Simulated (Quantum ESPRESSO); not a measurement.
# SmCu: parallel and opposed starts

Wanted: the moments of SmCu and the energy of each order that was tried.

Method: PBE with U = 4.8 eV on Sm f (atomic projectors); plane waves with SSSP 1.3 efficiency PBE potentials, no spin-orbit coupling, in Quantum ESPRESSO 7.5.

## Step 1: Starting point

Symmetry: Pm-3m, No. 221, cubic system. The conventional cell has a = 3.522 Å, b = 3.522 Å, c = 3.522 Å, α = 90.00°, β = 90.00°, γ = 90.00°. Nearest to Sm lie 8 Cu at 3.05 Å. Nearest to Cu lie 8 Sm at 3.05 Å. Farther neighbours are not listed.

The cell comes from Materials Project 2023-11-01, a database of computed structures, and need not be the stable phase.

## Step 2: Start 1: ferro +

The signs are those of the starting moments on the seeded atoms, the atoms that are given a moment.

Contents of pw.in:

```
&CONTROL
  calculation = 'scf'
  prefix = 'pwscf'
  outdir = './tmp'
  pseudo_dir = './pseudo'
  disk_io = 'nowf'
/
&SYSTEM
  ibrav = 0
  celldm(1) = 8
  nat = 2
  ntyp = 2
  ecutwfc = 55
  ecutrho = 440
  nbnd = 23
  occupations = 'smearing'
  smearing = 'fd'
  degauss = 0.00734986
  nspin = 2
  starting_magnetization(1) = 0.3125
  starting_magnetization(2) = 0
/
&ELECTRONS
  conv_thr = 4d-09
  electron_maxstep = 150
  mixing_beta = 0.3
/
ATOMIC_SPECIES
Sm    150.3600 Sm.paw.z_16.atompaw.wentzcovitch.v1.2.upf
Cu     63.5460 Cu.paw.z_11.ld1.psl.v1.0.0-low.upf
CELL_PARAMETERS alat
   0.8318516386011    0.0000000000000    0.0000000000000
   0.0000000000000    0.8318516386011    0.0000000000000
   0.0000000000000    0.0000000000000    0.8318516386011
ATOMIC_POSITIONS crystal
Sm      0.5000000000    0.5000000000    0.5000000000
Cu      0.0000000000    0.0000000000    0.0000000000
K_POINTS automatic
8 8 8 0 0 0
HUBBARD {atomic}
U Sm-4f 4.8000
```

Launch:

```bash
> OMP_NUM_THREADS=1 mpirun -n 2 pw.x -nk 2 -in pw.in > pw.out
```

Output:

```text
Program PWSCF v.7.5 starts

     file Sm.paw.z_16.atompaw.wentzcovitch.v1.2.upf: wavefunction(s)  6S 0P 5D 0D 4F 0F renormalized
     file Cu.paw.z_11.ld1.psl.v1.0.0-low.upf: wavefunction(s)  4S 3D renormalized
     Message from routine setup:
     using ibrav=0 with symmetry is DISCOURAGED, use correct ibrav instead

     K-points division:     npool     =       2
     Subspace diagonalization in iterative solution of the eigenvalue problem:

     G-vector sticks info
     --------------------
     sticks:   dense  smooth     PW     G-vecs:    dense   smooth      PW
     Sum        1565     777    241                45961    16279    2801

     Using Slab Decomposition

     bravais-lattice index     =            0
     lattice parameter (alat)  =       8.0000  a.u.
     unit-cell volume          =     294.7186 (a.u.)^3
     number of atoms/cell      =            2
     number of atomic types    =            2
     number of electrons       =        27.00
     number of Kohn-Sham states=           23
     kinetic-energy cutoff     =      55.0000  Ry
     charge density cutoff     =     440.0000  Ry
     scf convergence threshold =      4.0E-09
     mixing beta               =       0.3000
     number of iterations used =            8  plain     mixing
     Exchange-correlation= SLA  PW   PBX  PBC
                           (   1   4   3   4   0   0   0)
     Hubbard projectors: atomic
     Hubbard parameters of DFT+U (Dudarev formulation) in eV:
     U(Sm-4f) =  4.8000

     Internal variables: lda_plus_u =T, lda_plus_u_kind = 0

     Internal variables: orbital_resolved =F, hub_pot_fix =F, apply_U = F

     celldm(1)=   8.000000  celldm(2)=   0.000000  celldm(3)=   0.000000
     celldm(4)=   0.000000  celldm(5)=   0.000000  celldm(6)=   0.000000

     crystal axes: (cart. coord. in units of alat)
               a(1) = (   0.831852   0.000000   0.000000 )
               a(2) = (   0.000000   0.831852   0.000000 )
               a(3) = (   0.000000   0.000000   0.831852 )

     reciprocal axes: (cart. coord. in units 2 pi/alat)
               b(1) = (  1.202137  0.000000  0.000000 )
               b(2) = (  0.000000  1.202137  0.000000 )
               b(3) = (  0.000000  0.000000  1.202137 )

     PseudoPot. # 1 for Sm read from file:
     Sm.paw.z_16.atompaw.wentzcovitch.v1.2.upf
     Pseudo is Projector augmented-wave + core cor, Zval = 16.0
     Generated using ATOMPAW code
     Shape of augmentation charge: BESSEL
     Using radial grid of 1107 points,  8 beta functions with:
                l(1) =   0
                l(2) =   0
                l(3) =   1
                l(4) =   1
                l(5) =   2
                l(6) =   2
                l(7) =   3
                l(8) =   3
     Q(r) pseudized with 0 coefficients

     PseudoPot. # 2 for Cu read from file:
     Cu.paw.z_11.ld1.psl.v1.0.0-low.upf
     Pseudo is Projector augmented-wave + core cor, Zval = 11.0
     Generated using &quot;atomic&quot; code by A. Dal Corso  v.6.3MaX
     Shape of augmentation charge: PSQ
     Using radial grid of 1199 points,  6 beta functions with:
                l(1) =   0
                l(2) =   0
                l(3) =   1
                l(4) =   1
                l(5) =   2
                l(6) =   2
     Q(r) pseudized with 0 coefficients

     atomic species   valence    mass     pseudopotential
     Sm               16.00   150.36000     Sm( 1.00)
     Cu               11.00    63.54600     Cu( 1.00)

     Starting magnetic structure
     atomic species   magnetization
     Sm              0.312
     Cu              0.000

     48 Sym. Ops., with inversion, found

   Cartesian axes

     site n.     atom                  positions (alat units)
         1        Sm     tau(   1) = (   0.4159258   0.4159258   0.4159258  )
         2        Cu     tau(   2) = (   0.0000000   0.0000000   0.0000000  )

     number of k points=    35  Fermi-Dirac smearing, width (Ry)=  0.0073
                       cart. coord. in units 2pi/alat
        k(    1) = (   0.0000000   0.0000000   0.0000000), wk =   0.0019531
        k(    2) = (   0.0000000   0.0000000   0.1502672), wk =   0.0117188
        k(    3) = (   0.0000000   0.0000000   0.3005344), wk =   0.0117188
        k(    4) = (   0.0000000   0.0000000   0.4508015), wk =   0.0117188
        k(    5) = (   0.0000000   0.0000000  -0.6010687), wk =   0.0058594
        [... 30 further k-points ...]

     Dense  grid:    45961 G-vectors     FFT dimensions: (  45,  45,  45)

     Smooth grid:    16279 G-vectors     FFT dimensions: (  32,  32,  32)

     Generating pointlists ...
     new r_m :   0.2972 (alat units)  2.3773 (a.u.) for type    1
     new r_m :   0.2972 (alat units)  2.3773 (a.u.) for type    2

     Initial potential from superposition of free atoms

     starting charge      26.9942, renormalised to      27.0000

     STARTING HUBBARD OCCUPATIONS:

     =================== HUBBARD OCCUPATIONS ===================
     ------------------------ ATOM    1 ------------------------
     Tr[ns(  1)] (up, down, total) =   5.00000  0.00000  5.00000
     Atomic magnetic moment for atom   1 =   5.00000
     [... lines left out ...]
     Number of occupied Hubbard levels =    5.0000

     Atomic wfc used for Hubbard projectors are NOT orthogonalized

     Starting wfcs are   41 randomized atomic wfcs
     Checking if some PAW data can be deallocated...

     Self-consistent Calculation

     iteration #  1     ecut=    55.00 Ry     beta= 0.30
     Davidson diagonalization with overlap
     ethr =  1.00E-02,  avg # of iterations =  2.3

     =================== HUBBARD OCCUPATIONS ===================
     ------------------------ ATOM    1 ------------------------
     Tr[ns(  1)] (up, down, total) =   6.98185  0.02648  7.00833
     Atomic magnetic moment for atom   1 =   6.95538
     [... lines left out ...]
     Number of occupied Hubbard levels =    7.0083

     total energy              =    -816.27351309 Ry
     estimated scf accuracy    <       2.56727810 Ry

     total magnetization       =     7.19 Bohr mag/cell
     absolute magnetization    =     7.55 Bohr mag/cell

     iteration #  2     ecut=    55.00 Ry     beta= 0.30
     Davidson diagonalization with overlap
     ethr =  9.51E-03,  avg # of iterations =  2.4

     total energy              =    -815.87743681 Ry
     estimated scf accuracy    <      12.86080175 Ry

     total magnetization       =     2.50 Bohr mag/cell
     absolute magnetization    =     2.50 Bohr mag/cell

     iteration #  3     ecut=    55.00 Ry     beta= 0.30
     Davidson diagonalization with overlap
     ethr =  9.51E-03,  avg # of iterations =  1.7

     total energy              =    -817.22578354 Ry
     estimated scf accuracy    <       1.00029626 Ry

     total magnetization       =     7.04 Bohr mag/cell
     absolute magnetization    =     7.11 Bohr mag/cell

     [... further iterations left out ...]

     iteration # 26     ecut=    55.00 Ry     beta= 0.30
     Davidson diagonalization with overlap
     ethr =  3.73E-09,  avg # of iterations =  2.0

     total energy              =    -817.24727590 Ry
     estimated scf accuracy    <       0.00000006 Ry

     total magnetization       =     6.33 Bohr mag/cell
     absolute magnetization    =     6.36 Bohr mag/cell

     iteration # 27     ecut=    55.00 Ry     beta= 0.30
     Davidson diagonalization with overlap
     ethr =  2.30E-10,  avg # of iterations =  2.5

     total energy              =    -817.24727591 Ry
     estimated scf accuracy    <          4.5E-09 Ry

     total magnetization       =     6.33 Bohr mag/cell
     absolute magnetization    =     6.36 Bohr mag/cell

     iteration # 28     ecut=    55.00 Ry     beta= 0.30
     Davidson diagonalization with overlap
     ethr =  1.65E-11,  avg # of iterations =  4.4

     total energy              =    -817.24727592 Ry
     estimated scf accuracy    <          4.1E-09 Ry

     total magnetization       =     6.33 Bohr mag/cell
     absolute magnetization    =     6.36 Bohr mag/cell

     iteration # 29     ecut=    55.00 Ry     beta= 0.30
     Davidson diagonalization with overlap
     ethr =  1.50E-11,  avg # of iterations =  1.3

     Magnetic moment per site  (integrated on atomic sphere of radius R)
     atom   1 (R=0.297)  charge= 13.8365  magn=  5.8693
     atom   2 (R=0.297)  charge= 10.5880  magn=  0.0748

     End of self-consistent calculation

     =================== HUBBARD OCCUPATIONS ===================
     ------------------------ ATOM    1 ------------------------
     Tr[ns(  1)] (up, down, total) =   5.89954  0.01323  5.91277
     Atomic magnetic moment for atom   1 =   5.88631
     [... lines left out ...]
     Number of occupied Hubbard levels =    5.9128

     [... lines left out ...]
     the Fermi energy is    12.5064 ev

!    total energy              =    -817.24727592 Ry
     total all-electron energy =     -3914.127042 Ry
     estimated scf accuracy    <          8.4E-10 Ry
     smearing contrib. (-TS)   =      -0.01671241 Ry
     internal energy E=F+TS    =    -817.23056351 Ry

     The total energy is F=E-TS. E is the sum of the following terms:
     one-electron contribution =     -86.08584722 Ry
     hartree contribution      =      74.12504004 Ry
     xc contribution           =     -63.62511699 Ry
     ewald contribution        =    -203.15260385 Ry
     Hubbard energy            =       0.16569576 Ry
     one-center paw contrib.   =    -538.65773125 Ry

     total magnetization       =     6.33 Bohr mag/cell
     absolute magnetization    =     6.36 Bohr mag/cell

     convergence has been achieved in  29 iterations

=------------------------------------------------------------------------------=
   JOB DONE.
=------------------------------------------------------------------------------=
```

Wall time 2 min (2 MPI ranks of Arm Neoverse V1, shared host); peak memory 0.62 GiB; 4.1 min of CPU time.

Spin moment in the atom's sphere by atom:

```
atom  spin moment in the atom's sphere (μB)
 Sm1                                   5.87
 Cu2                                   0.07
```

Numbers from this step:

* smearing term TS: 0.2274 eV
* magnetization: 6.329 μB
* absolute magnetization: 6.361 μB
* final state: ferromagnetic

## Step 3: Start 2: antiferro q=(0,1/2,1/2) +−

This order needs a doubled cell of 4 atoms. The wavevector q is in fractions of the reciprocal vectors of the crystal's primitive cell, as the cells of these inputs are built from it; moments change sign between cells as cos(2π q·R).

Contents of pw.in:

```
&CONTROL
  calculation = 'scf'
  prefix = 'pwscf'
  outdir = './tmp'
  pseudo_dir = './pseudo'
  disk_io = 'nowf'
/
&SYSTEM
  ibrav = 0
  celldm(1) = 8
  nat = 4
  ntyp = 3
  ecutwfc = 55
  ecutrho = 440
  nbnd = 36
  occupations = 'smearing'
  smearing = 'fd'
  degauss = 0.00734986
  nspin = 2
  starting_magnetization(1) = 0.3125
  starting_magnetization(2) = -0.3125
  starting_magnetization(3) = 0
/
&ELECTRONS
  conv_thr = 8d-09
  electron_maxstep = 150
  mixing_beta = 0.3
/
ATOMIC_SPECIES
Sm1   150.3600 Sm.paw.z_16.atompaw.wentzcovitch.v1.2.upf
Sm2   150.3600 Sm.paw.z_16.atompaw.wentzcovitch.v1.2.upf
Cu     63.5460 Cu.paw.z_11.ld1.psl.v1.0.0-low.upf
CELL_PARAMETERS alat
   0.8318516386011    0.0000000000000    0.0000000000000
   0.0000000000000    1.6637032772021    0.0000000000000
   0.0000000000000    0.8318516386011    0.8318516386011
ATOMIC_POSITIONS crystal
Sm1     0.5000000000    0.0000000000    0.5000000000
Sm2     0.5000000000    0.5000000000    0.5000000000
Cu      0.0000000000    0.0000000000    0.0000000000
Cu      0.0000000000    0.5000000000    0.0000000000
K_POINTS automatic
8 4 8 0 0 0
HUBBARD {atomic}
U Sm1-4f 4.8000
U Sm2-4f 4.8000
```

Output:

```text
     [... lines left out ...]
Program PWSCF v.7.5 starts
     [... lines left out ...]
     number of atoms/cell      =            4
     [... lines left out ...]
     number of electrons       =        54.00
     number of Kohn-Sham states=           36
     kinetic-energy cutoff     =      55.0000  Ry
     charge density cutoff     =     440.0000  Ry
     scf convergence threshold =      8.0E-09
     [... lines left out ...]
     16 Sym. Ops., with inversion, found ( 8 have fractional translation)
     [... lines left out ...]
     number of k points=    45  Fermi-Dirac smearing, width (Ry)=  0.0073
     [... lines left out ...]
     iteration #104     ecut=    55.00 Ry     beta= 0.30
     [... lines left out ...]
[key lines of the parts left out:]
total energy              =   -1634.51863734 Ry
total magnetization       =     0.02 Bohr mag/cell
```

Run time: 28 min. Hardware: 2 MPI ranks; peak memory 1.3 GiB.

Residual by cycle:

cycle, log10 residual and a bar from the least value:
```
        1        1.8 ##############################
       10        0.8 ########################
       20       -0.1 ###################
       29       -0.7 ################
       38       -1.1 ##############
       47       -2.9 ###
       57       -2.7 #####
       66       -2.4 ######
       75       -2.5 ######
       84       -2.8 ####
       94       -3.1 ##
      103       -3.5
```

The run was cut off at its time limit.

After 103 cycles the residual stands at 3.1e-4.

## Step 4: Start 3: antiferro q=(0,0,1/2) +−

The cell is doubled to 4 atoms to hold this order.

Edit pw.in of step 3 so:

```diff
@@ -34,11 +34,11 @@
    0.8318516386011    0.0000000000000    0.0000000000000
-   0.0000000000000    1.6637032772021    0.0000000000000
-   0.0000000000000    0.8318516386011    0.8318516386011
+   0.0000000000000    0.8318516386011    0.0000000000000
+   0.0000000000000    0.0000000000000    1.6637032772021
 ATOMIC_POSITIONS crystal
-Sm1     0.5000000000    0.0000000000    0.5000000000
-Sm2     0.5000000000    0.5000000000    0.5000000000
+Sm1     0.5000000000    0.5000000000    0.2500000000
+Sm2     0.5000000000    0.5000000000    0.7500000000
 Cu      0.0000000000    0.0000000000    0.0000000000
-Cu      0.0000000000    0.5000000000    0.0000000000
+Cu      0.0000000000    0.0000000000    0.5000000000
 K_POINTS automatic
-8 4 8 0 0 0
+8 8 4 0 0 0
 HUBBARD {atomic}
```

Output:

```text
     [... lines left out ...]
Program PWSCF v.7.5 starts
     [... lines left out ...]
     number of atoms/cell      =            4
     [... lines left out ...]
     number of electrons       =        54.00
     number of Kohn-Sham states=           36
     kinetic-energy cutoff     =      55.0000  Ry
     charge density cutoff     =     440.0000  Ry
     scf convergence threshold =      8.0E-09
     [... lines left out ...]
     16 Sym. Ops., with inversion, found ( 8 have fractional translation)
     [... lines left out ...]
     number of k points=    45  Fermi-Dirac smearing, width (Ry)=  0.0073
     [... lines left out ...]
     iteration # 58     ecut=    55.00 Ry     beta= 0.30
     [... lines left out ...]
     Magnetic moment per site  (integrated on atomic sphere of radius R)
     atom   1 (R=0.297)  charge= 13.7387  magn=  5.6100
     atom   2 (R=0.297)  charge= 13.7387  magn= -5.6100
     atom   3 (R=0.297)  charge= 10.6032  magn= -0.0000
     atom   4 (R=0.297)  charge= 10.6032  magn= -0.0000
     [... lines left out ...]
     Tr[ns(  1)] (up, down, total) =   5.64554  0.01733  5.66287
     [... lines left out ...]
     Tr[ns(  2)] (up, down, total) =   0.01733  5.64556  5.66289
     [... lines left out ...]
     the Fermi energy is    12.5652 ev
!    total energy              =   -1634.58202853 Ry
     [... lines left out ...]
     estimated scf accuracy    <          3.9E-10 Ry
     smearing contrib. (-TS)   =      -0.02450888 Ry
     [... lines left out ...]
     total magnetization       =    -0.00 Bohr mag/cell
     absolute magnetization    =    11.78 Bohr mag/cell
     convergence has been achieved in  58 iterations
```

Elapsed: 14 min, on 2 MPI ranks; peak memory 1.3 GiB.

Spin moment in the atom's sphere by atom:

```
atom  spin moment in the atom's sphere (μB)
 Sm1                                   5.61
 Sm2                                  -5.61
 Cu3                                   0.00
 Cu4                                   0.00
```

Read from the output:

```
smearing term TS       : 0.3335 eV
magnetization          : 0 μB
absolute magnetization : 11.78 μB
final state            : antiferromagnetic
```

[end of part 1 of 2]

[Logs and program files are shortened in this print: banners, set-up blocks, solver, clock and traceback lines can be left out without a mark of their own.]

[Logs are printed without paths, hosts, clocks, repeated set-up lines and the standing remarks that a program may print on its own settings, such as how far it seeks lower states.]

[Hosts, paths, dates, database ids (printed as entryN), source tags and the programs' standing remarks are cut or masked in the printed files.]

[Where a cell is said to come from a database of computed structures, the database is the Materials Project.]
